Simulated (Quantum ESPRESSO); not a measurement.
# Strain and the band edges of CaSe

What does a small strain do to the gap and valleys of CaSe?

Calculated with Quantum ESPRESSO 7.5; DFT PBE, scalar-relativistic, plane waves, PseudoDojo norm-conserving pseudopotentials, table sr-pbe-0.4.1-standard.

The database entry behind the starting cell differs from later determinations by our own check (0.1 to 0.3 % short, probably kX units), so it need not match the best structure at ambient conditions.

**1. Starting point**

The structure is cubic, space group Fm-3m (No. 225). The conventional cell has a = 5.912 Å, b = 5.912 Å, c = 5.912 Å, α = 90.00°, β = 90.00°, γ = 90.00°. Nearest to Ca lie 6 Se at 2.96 Å. Se has 6 Ca at 2.96 Å nearest. Farther neighbours and most contacts between anions are not listed.

**2. Ground state**

The self-consistent density of the unstrained cell, on which its band runs build.

File scf.in:

```
&control
   calculation = 'scf'
   prefix = 'x'
   outdir = './tmp'
   pseudo_dir = './pseudo'
   tprnfor = .true.
   tstress = .true.
/
&system
   ibrav = 0
   nat = 2
   ntyp = 2
   ecutwfc = 86.0
   occupations = 'fixed'
   nbnd = 15
/
&electrons
   conv_thr = 1.0d-12
   mixing_beta = 0.7
   electron_maxstep = 100
/
ATOMIC_SPECIES
 Ca     40.0780  Ca.upf
 Se     78.9710  Se.upf
CELL_PARAMETERS angstrom
     0.000000000    2.956000000    2.956000000
     2.956000000    0.000000000    2.956000000
     2.956000000    2.956000000    0.000000000
ATOMIC_POSITIONS crystal
 Ca     0.000000000   0.000000000   0.000000000
 Se     0.500000000   0.500000000   0.500000000
K_POINTS automatic
 8 8 8 0 0 0
```

Started as:

```sh
$ OMP_NUM_THREADS=1 mpirun -n 8 pw.x -nk 8 -in scf.in > scf.out
```

What it wrote:

```text
Program PWSCF v.7.5

     This program is part of the open-source Quantum ESPRESSO suite
     for quantum simulation of materials; please cite
         "P. Giannozzi et al., J. Phys.:Condens. Matter 21 395502 (2009);
         "P. Giannozzi et al., J. Phys.:Condens. Matter 29 465901 (2017);
         "P. Giannozzi et al., J. Chem. Phys. 152 154105 (2020);
     in publications or presentations arising from this work. More details at

     Message from routine setup:
[...]
Total force =     0.000000     Total SCF correction =     0.000000

     Computing stress (Cartesian axis) and pressure

          total   stress  (Ry/bohr**3)                   (kbar)     P=       11.35
   0.00007713  -0.00000000  -0.00000000           11.35       -0.00       -0.00
  -0.00000000   0.00007713  -0.00000000           -0.00       11.35       -0.00
  -0.00000000  -0.00000000   0.00007713           -0.00       -0.00       11.35

     Writing all to output data dir ./tmp/x.save/ :
     XML data file, charge density, pseudopotentials, collected wavefunctions

   JOB DONE.
[key lines of the parts left out:]
!    total energy              =    -320.19528896 Ry
convergence has been achieved in  12 iterations
```

Run time: 14 s. Hardware: 8 MPI ranks of Arm Neoverse N1, shared host; peak memory 0.08 GiB.

This step gave:

```yaml
free_energy: -4356.4788 eV
energy_per_atom: -2178.2394 eV
volume_per_atom: 25.83 Å³
pressure: 1.135 GPa
gap_on_the_ground_state_mesh: 2.030 eV
```

At this level the gap is 2.03 eV on the k-mesh of the self-consistent run, which can miss the band edges.

**3. Curvature at the band edges**

The curvature is taken from levels at small steps around each extremum, in 13 directions and at two step lengths.

File bands.in:

```
&control
  verbosity = 'high'
   calculation = 'bands'
   prefix = 'x'
   outdir = './tmp'
   pseudo_dir = './pseudo'
/
&system
  nbnd = 21
   ibrav = 0
   nat = 2
   ntyp = 2
   ecutwfc = 86.0
   occupations = 'fixed'
/
&electrons
  diago_full_acc = .true.
  diago_thr_init = 1.0d-9
   conv_thr = 1.0d-12
   mixing_beta = 0.7
   electron_maxstep = 100
/
ATOMIC_SPECIES
 Ca     40.0780  Ca.upf
 Se     78.9710  Se.upf
CELL_PARAMETERS angstrom
     0.000000000    2.956000000    2.956000000
     2.956000000    0.000000000    2.956000000
     2.956000000    2.956000000    0.000000000
ATOMIC_POSITIONS crystal
 Ca     0.000000000   0.000000000   0.000000000
 Se     0.500000000   0.500000000   0.500000000
K_POINTS crystal
 106
   0.000000000 -0.500000000 -0.500000000 1
   0.000000000 -0.481181520 -0.481181520 1
   0.018818480 -0.500000000 -0.481181520 1
   0.018818480 -0.481181520 -0.500000000 1
   0.013306675 -0.486693325 -0.473386650 1
  -0.013306675 -0.486693325 -0.500000000 1
   0.013306675 -0.473386650 -0.486693325 1
  -0.013306675 -0.500000000 -0.486693325 1
      [... 98 more points cut here ...]
```

Started as:

```sh
$ OMP_NUM_THREADS=1 mpirun -n 8 pw.x -nk 8 -in bands.in > bands.out
```

What it wrote:

```text
[banner, memory and clock lines left out]
Program PWSCF v.7.5

     Atomic positions and unit cell read from directory:
     ./tmp/x.save/

     Message from routine setup:
     using ibrav=0 with symmetry is DISCOURAGED, use correct ibrav instead

     G-vector sticks info

     bravais-lattice index     =            0
     lattice parameter (alat)  =       7.8998  a.u.
     unit-cell volume          =     348.6100 (a.u.)^3
     number of atoms/cell      =            2
     number of atomic types    =            2
     number of electrons       =        26.00
[...]
13.4448  13.4506  13.4506  17.5490  18.2101

          k =-0.7071 0.0266 0.0000 (  4724 PWs)   bands (ev):

[...]
13.4372  13.4446  13.4516  17.5380  18.1933

          k =-0.7071 0.0000 0.0266 (  4724 PWs)   bands (ev):

[...]
13.4372  13.4446  13.4516  17.5380  18.1933

     [... levels at further points cut ...]
          k = 0.0115-0.0115-0.0115 (  4669 PWs)   bands (ev):

   -38.5217 -38.5217 -38.5137 -38.5137 -38.5137 -32.3623 -13.3475 -13.3472
   -13.3472  -4.3885   7.3972   7.4094   7.4094  10.7836  11.1265  11.1278
    11.1278  11.6972  11.6972  17.1397  19.7335

     XML data file, pseudopotentials, collected wavefunctions
```

Run time: 30 s. Hardware: 8 MPI ranks; peak memory 0.08 GiB.

Numbers from this step:

```
gap                             : 2.030 eV
least direct gap at the extrema : 2.964 eV
```

Principal masses from central differences at 0.008 and 0.03 1/Å; none where several bands meet, where no mass tensor could be fitted or where the gap at the point is too small for a parabola; 0.04 and 0.08 1/Å away from Γ, extrapolated to zero step, since the plane-wave count jumps with k. Band extrema:

```
      band  point  k1    k2    k3  valleys in the zone  degeneracy  E - E_VBM (eV)  direct gap there (eV)  m1 (m_e)  m2 (m_e)  m3 (m_e)  DOS mass of one valley (m_e)  conductivity mass (m_e)  non-parabolicity (1/eV)
conduction      X   0  -0.5  -0.5                    3           1            2.03                  2.964     0.285     0.285      1.42                         0.487                    0.389                        -
   valence      Γ   0     0     0                    1           3               0                  3.354         -         -         -                             -                        -                        -
```

The refined gap is 2.030 eV, within a few meV of the value on the ground-state mesh. The valence top is threefold here, which spin–orbit coupling would split.

**4. Ground state of the strained cell: uniform, +1 %**

Uniform scaling of the cell gives the volume potentials and the stiffness against it.

The cell differs from the one that the last finished run ended in (a 4.180 → 4.222 Å, b 4.180 → 4.222 Å, c 4.180 → 4.222 Å).

Edit scf.in of step 2 so:

```diff
@@ -17,3 +17,3 @@
 &electrons
-   conv_thr = 1.0d-12
+   conv_thr = 1.0d-10
    mixing_beta = 0.7
@@ -25,5 +25,5 @@
 CELL_PARAMETERS angstrom
-     0.000000000    2.956000000    2.956000000
-     2.956000000    0.000000000    2.956000000
-     2.956000000    2.956000000    0.000000000
+     0.000000000    2.985560000    2.985560000
+     2.985560000    0.000000000    2.985560000
+     2.985560000    2.985560000    0.000000000
 ATOMIC_POSITIONS crystal
@@ -32,2 +32,2 @@
 K_POINTS automatic
- 8 8 8 0 0 0
+ 6 6 6 0 0 0
```

Started as:

```sh
$ OMP_NUM_THREADS=1 mpirun -n 8 pw.x -nk 8 -in scf.in > scf.out
```

What it wrote:

```text
[banner, memory and clock lines left out]
Program PWSCF v.7.5

     Message from routine setup:
     using ibrav=0 with symmetry is DISCOURAGED, use correct ibrav instead

     G-vector sticks info

     bravais-lattice index     =            0
     lattice parameter (alat)  =       7.9788  a.u.
     unit-cell volume          =     359.1733 (a.u.)^3
     number of atoms/cell      =            2
     number of atomic types    =            2
     number of electrons       =        26.00
[...]
atom    2 type  2   force =     0.00000000    0.00000000   -0.00000000

     Total force =     0.000000     Total SCF correction =     0.000000

     Computing stress (Cartesian axis) and pressure

          total   stress  (Ry/bohr**3)                   (kbar)     P=       -3.33
  -0.00002265   0.00000000   0.00000000           -3.33        0.00        0.00
   0.00000000  -0.00002265  -0.00000000            0.00       -3.33       -0.00
   0.00000000  -0.00000000  -0.00002265            0.00       -0.00       -3.33

     XML data file, charge density, pseudopotentials, collected wavefunctions
[key lines of the parts left out:]
!    total energy              =    -320.19550801 Ry
convergence has been achieved in  10 iterations
```

It took 7.8 s on 8 MPI ranks; peak memory 0.35 GiB; 61 s of CPU time.

The run ends at a pressure of -0.33 GPa.

**5. Strained cell: uniform, +1 %**

The levels at the band extrema in this cell.

File bands.in:

```
&control
  verbosity = 'high'
   calculation = 'bands'
   prefix = 'x'
   outdir = './tmp'
   pseudo_dir = './pseudo'
/
&system
  nbnd = 21
   ibrav = 0
   nat = 2
   ntyp = 2
   ecutwfc = 86.0
   occupations = 'fixed'
/
&electrons
  diago_full_acc = .true.
  diago_thr_init = 1.0d-9
   conv_thr = 1.0d-10
   mixing_beta = 0.7
   electron_maxstep = 100
/
ATOMIC_SPECIES
 Ca     40.0780  Ca.upf
 Se     78.9710  Se.upf
CELL_PARAMETERS angstrom
     0.000000000    2.985560000    2.985560000
     2.985560000    0.000000000    2.985560000
     2.985560000    2.985560000    0.000000000
ATOMIC_POSITIONS crystal
 Ca     0.000000000   0.000000000   0.000000000
 Se     0.500000000   0.500000000   0.500000000
K_POINTS crystal
 4
   0.000000000  0.500000000  0.500000000 1
   0.500000000  0.000000000  0.500000000 1
   0.500000000  0.500000000  0.000000000 1
   0.000000000  0.000000000  0.000000000 1
```

Started as:

```sh
$ OMP_NUM_THREADS=1 mpirun -n 8 pw.x -nk 8 -in bands.in > bands.out
```

What it wrote:

```text
[banner, memory and clock lines left out]
Program PWSCF v.7.5

     Atomic positions and unit cell read from directory:
     ./tmp/x.save/

     Message from routine setup:
     using ibrav=0 with symmetry is DISCOURAGED, use correct ibrav instead

     Message from routine divide_et_impera:
     suboptimal parallelization: some nodes have no k-points

     G-vector sticks info

     bravais-lattice index     =            0
     lattice parameter (alat)  =       7.9788  a.u.
     unit-cell volume          =     359.1733 (a.u.)^3
     number of atoms/cell      =            2
[...]
k = 0.0000 0.7071 0.0000 (  4824 PWs)   bands (ev):

   -38.8383 -38.8381 -38.8310 -38.8307 -38.8307 -32.7963 -13.8554 -13.8124
[...]
12.9606  13.0025  13.0025  16.9916  17.6618

          k = 0.0000 0.0000 0.7071 (  4824 PWs)   bands (ev):

[...]
12.9606  13.0025  13.0025  16.9916  17.6618

          k = 0.0000 0.0000 0.0000 (  4909 PWs)   bands (ev):

   -38.8381 -38.8381 -38.8309 -38.8309 -38.8309 -32.8041 -13.7834 -13.7834
   -13.7834  -4.6367   7.0662   7.0662   7.0662  10.2607  10.7821  10.7821
    10.7821  11.3194  11.3194  16.7430  19.1943

     XML data file, pseudopotentials, collected wavefunctions
```

Elapsed: 2.6 s, on 8 MPI ranks; peak memory 0.35 GiB.

From the highest filled level of the list; bands 1 to 13 are filled. Levels at the listed points:

| k1 | k2 | k3 | band 11 (eV) | band 12 (eV) | band 13 (eV) | band 14 (eV) | band 15 (eV) | band 16 (eV) |
| --- | --- | --- | --- | --- | --- | --- | --- | --- |
| 0 | 0.5 | 0.5 | -2.446 | -0.9061 | -0.9061 | 2.097 | 4.937 | 4.985 |
| 0.5 | 0 | 0.5 | -2.446 | -0.9061 | -0.9061 | 2.097 | 4.937 | 4.985 |
| 0.5 | 0.5 | 0 | -2.446 | -0.9061 | -0.9061 | 2.097 | 4.937 | 4.985 |
| 0 | 0 | 0 | 0 | 0 | 0 | 3.195 | 3.716 | 3.716 |

**6. Ground state of the strained cell: uniform, -1 %**

The same strain reversed: the difference of the two runs gives the linear term.

The cell differs from the one that the last finished run ended in (a 4.222 → 4.139 Å, b 4.222 → 4.139 Å, c 4.222 → 4.139 Å).

Edit scf.in of step 4 so:

```diff
@@ -25,5 +25,5 @@
 CELL_PARAMETERS angstrom
-     0.000000000    2.985560000    2.985560000
-     2.985560000    0.000000000    2.985560000
-     2.985560000    2.985560000    0.000000000
+     0.000000000    2.926440000    2.926440000
+     2.926440000    0.000000000    2.926440000
+     2.926440000    2.926440000    0.000000000
 ATOMIC_POSITIONS crystal
```

Started as:

```sh
$ OMP_NUM_THREADS=1 mpirun -n 8 pw.x -nk 8 -in scf.in > scf.out
```

What it wrote:

```text
[banner, memory and clock lines left out]
Program PWSCF v.7.5

     Message from routine setup:
     using ibrav=0 with symmetry is DISCOURAGED, use correct ibrav instead

     G-vector sticks info

     bravais-lattice index     =            0
     lattice parameter (alat)  =       7.8208  a.u.
     unit-cell volume          =     338.2560 (a.u.)^3
     number of atoms/cell      =            2
     number of atomic types    =            2
     number of electrons       =        26.00
[...]
atom    2 type  2   force =     0.00000000    0.00000000   -0.00000000

     Total force =     0.000000     Total SCF correction =     0.000000

     Computing stress (Cartesian axis) and pressure

          total   stress  (Ry/bohr**3)                   (kbar)     P=       28.27
   0.00019215   0.00000000   0.00000000           28.27        0.00        0.00
   0.00000000   0.00019215   0.00000000            0.00       28.27        0.00
   0.00000000   0.00000000   0.00019215            0.00        0.00       28.27

     XML data file, charge density, pseudopotentials, collected wavefunctions
[key lines of the parts left out:]
!    total energy              =    -320.19384010 Ry
convergence has been achieved in  10 iterations
```

Wall time 7.9 s (8 MPI ranks); peak memory 0.35 GiB; 62 s of CPU time.

The run ends at a pressure of 2.83 GPa.

**7. Strained cell: uniform, -1 %**

Edit bands.in of step 5 so:

```diff
@@ -26,5 +26,5 @@
 CELL_PARAMETERS angstrom
-     0.000000000    2.985560000    2.985560000
-     2.985560000    0.000000000    2.985560000
-     2.985560000    2.985560000    0.000000000
+     0.000000000    2.926440000    2.926440000
+     2.926440000    0.000000000    2.926440000
+     2.926440000    2.926440000    0.000000000
 ATOMIC_POSITIONS crystal
```

Started as:

```sh
$ OMP_NUM_THREADS=1 mpirun -n 8 pw.x -nk 8 -in bands.in > bands.out
```

What it wrote:

```text
[banner, memory and clock lines left out]
Program PWSCF v.7.5

     Atomic positions and unit cell read from directory:
     ./tmp/x.save/

     Message from routine setup:
     using ibrav=0 with symmetry is DISCOURAGED, use correct ibrav instead

     Message from routine divide_et_impera:
     suboptimal parallelization: some nodes have no k-points

     G-vector sticks info

     bravais-lattice index     =            0
     lattice parameter (alat)  =       7.8208  a.u.
     unit-cell volume          =     338.2560 (a.u.)^3
     number of atoms/cell      =            2
[...]
k = 0.0000 0.7071 0.0000 (  4568 PWs)   bands (ev):

   -38.1895 -38.1891 -38.1805 -38.1802 -38.1802 -31.8974 -12.9932 -12.9367
[...]
13.9142  13.9142  13.9361  18.1378  18.7809

          k = 0.0000 0.0000 0.7071 (  4568 PWs)   bands (ev):

[...]
13.9142  13.9142  13.9361  18.1378  18.7809

          k = 0.0000 0.0000 0.0000 (  4573 PWs)   bands (ev):

   -38.1892 -38.1892 -38.1805 -38.1805 -38.1805 -31.9084 -12.8990 -12.8990
   -12.8990  -4.1318   7.7794   7.7794   7.7794  11.2989  11.4754  11.4754
    11.4754  12.0717  12.0717  17.5391  20.3231

     XML data file, pseudopotentials, collected wavefunctions
```

The job ended after 2.5 s (8 MPI ranks; peak memory 0.35 GiB; 20 s of CPU time).

From the highest filled level of the list; bands 1 to 13 are filled. Levels at the listed points:

```
 k1   k2   k3  band 11 (eV)  band 12 (eV)  band 13 (eV)  band 14 (eV)  band 15 (eV)  band 16 (eV)
  0  0.5  0.5          -2.6       -0.9632       -0.9632         1.954         5.091         5.205
0.5    0  0.5          -2.6       -0.9632       -0.9632         1.954         5.091         5.205
0.5  0.5    0          -2.6       -0.9632       -0.9632         1.954         5.091         5.205
  0    0    0             0             0             0         3.519         3.696         3.696
```

**8. Ground state of the strained cell: along z, +1 %**

A stretch along z lowers the symmetry: it can split degenerate edges and shift valleys on the z axis against those on x and y.

The cell differs from the one that the last finished run ended in (a 4.139 → 4.201 Å, b 4.139 → 4.201 Å, c 4.139 → 4.180 Å, γ 60.0 → 59.7°).

Edit scf.in of step 6 so:

```diff
@@ -25,5 +25,5 @@
 CELL_PARAMETERS angstrom
-     0.000000000    2.926440000    2.926440000
-     2.926440000    0.000000000    2.926440000
-     2.926440000    2.926440000    0.000000000
+     0.000000000    2.956000000    2.985560000
+     2.956000000    0.000000000    2.985560000
+     2.956000000    2.956000000    0.000000000
 ATOMIC_POSITIONS crystal
```

Started as:

```sh
$ OMP_NUM_THREADS=1 mpirun -n 8 pw.x -nk 8 -in scf.in > scf.out
```

What it wrote:

```text
[banner, memory and clock lines left out]
Program PWSCF v.7.5

     Message from routine setup:
     using ibrav=0 with symmetry is DISCOURAGED, use correct ibrav instead

     G-vector sticks info

     bravais-lattice index     =            0
     lattice parameter (alat)  =       7.9394  a.u.
     unit-cell volume          =     352.0961 (a.u.)^3
     number of atoms/cell      =            2
     number of atomic types    =            2
     number of electrons       =        26.00
[...]
atom    2 type  2   force =     0.00000000    0.00000000   -0.00000000

     Total force =     0.000000     Total SCF correction =     0.000000

     Computing stress (Cartesian axis) and pressure

          total   stress  (Ry/bohr**3)                   (kbar)     P=        6.45
   0.00006397  -0.00000000   0.00000000            9.41       -0.00        0.00
  -0.00000000   0.00006397   0.00000000           -0.00        9.41        0.00
   0.00000000   0.00000000   0.00000369            0.00        0.00        0.54

     XML data file, charge density, pseudopotentials, collected wavefunctions
[key lines of the parts left out:]
!    total energy              =    -320.19536678 Ry
convergence has been achieved in   9 iterations
```

It took 12 s on 8 MPI ranks; peak memory 0.35 GiB; 94 s of CPU time.

The run ends at a pressure of 0.65 GPa.

**9. Strained cell: along z, +1 %**

Edit bands.in of step 7 so:

```diff
@@ -26,5 +26,5 @@
 CELL_PARAMETERS angstrom
-     0.000000000    2.926440000    2.926440000
-     2.926440000    0.000000000    2.926440000
-     2.926440000    2.926440000    0.000000000
+     0.000000000    2.956000000    2.985560000
+     2.956000000    0.000000000    2.985560000
+     2.956000000    2.956000000    0.000000000
 ATOMIC_POSITIONS crystal
```

Started as:

```sh
$ OMP_NUM_THREADS=1 mpirun -n 8 pw.x -nk 8 -in bands.in > bands.out
```

What it wrote:

```text
[banner, memory and clock lines left out]
Program PWSCF v.7.5

     Atomic positions and unit cell read from directory:
     ./tmp/x.save/

     Message from routine setup:
     using ibrav=0 with symmetry is DISCOURAGED, use correct ibrav instead

     Message from routine divide_et_impera:
     suboptimal parallelization: some nodes have no k-points

     G-vector sticks info

     bravais-lattice index     =            0
     lattice parameter (alat)  =       7.9394  a.u.
     unit-cell volume          =     352.0961 (a.u.)^3
     number of atoms/cell      =            2
[...]
k = 0.0000 0.7107 0.0000 (  4748 PWs)   bands (ev):

   -38.6275 -38.6263 -38.6197 -38.6194 -38.6180 -32.5016 -13.5718 -13.5262
[...]
13.2809  13.2847  13.3178  17.3715  18.0074

          k = 0.0000 0.0000 0.7036 (  4776 PWs)   bands (ev):

[...]
13.2674  13.3022  13.3022  17.3498  18.0671

          k = 0.0000 0.0000 0.0000 (  4741 PWs)   bands (ev):

   -38.6275 -38.6262 -38.6196 -38.6196 -38.6182 -32.5104 -13.4952 -13.4926
   -13.4926  -4.4726   7.2950   7.2986   7.2986  10.5924  10.9663  11.0308
    11.0308  11.5545  11.5821  17.0038  19.5430

     XML data file, pseudopotentials, collected wavefunctions
```

It took 2.7 s on 8 MPI ranks; peak memory 0.35 GiB; 21 s of CPU time.

From the highest filled level of the list; bands 1 to 13 are filled. Levels at the listed points:

| k1 | k2 | k3 | band 11 (eV) | band 12 (eV) | band 13 (eV) | band 14 (eV) | band 15 (eV) | band 16 (eV) |
| --- | --- | --- | --- | --- | --- | --- | --- | --- |
| 0 | 0.5 | 0.5 | -2.488 | -0.9494 | -0.926 | 2.05 | 4.986 | 5.06 |
| 0.5 | 0 | 0.5 | -2.488 | -0.9494 | -0.926 | 2.05 | 4.986 | 5.06 |
| 0.5 | 0.5 | 0 | -2.517 | -0.9026 | -0.9026 | 2.054 | 5.006 | 5.036 |
| 0 | 0 | 0 | -0.0036 | 0 | 0 | 3.294 | 3.668 | 3.732 |

(Part 1 of 2 ends here.)

[Launcher and loader lines and one remark on files are left out of these logs.]

[Logs are printed without paths, hosts, clocks, repeated set-up lines and the standing remarks that a program may print on its own settings, such as how far it seeks lower states.]

[Hosts, paths, dates, database ids (printed as entryN), source tags and the programs' standing remarks are cut or masked in the printed files.]
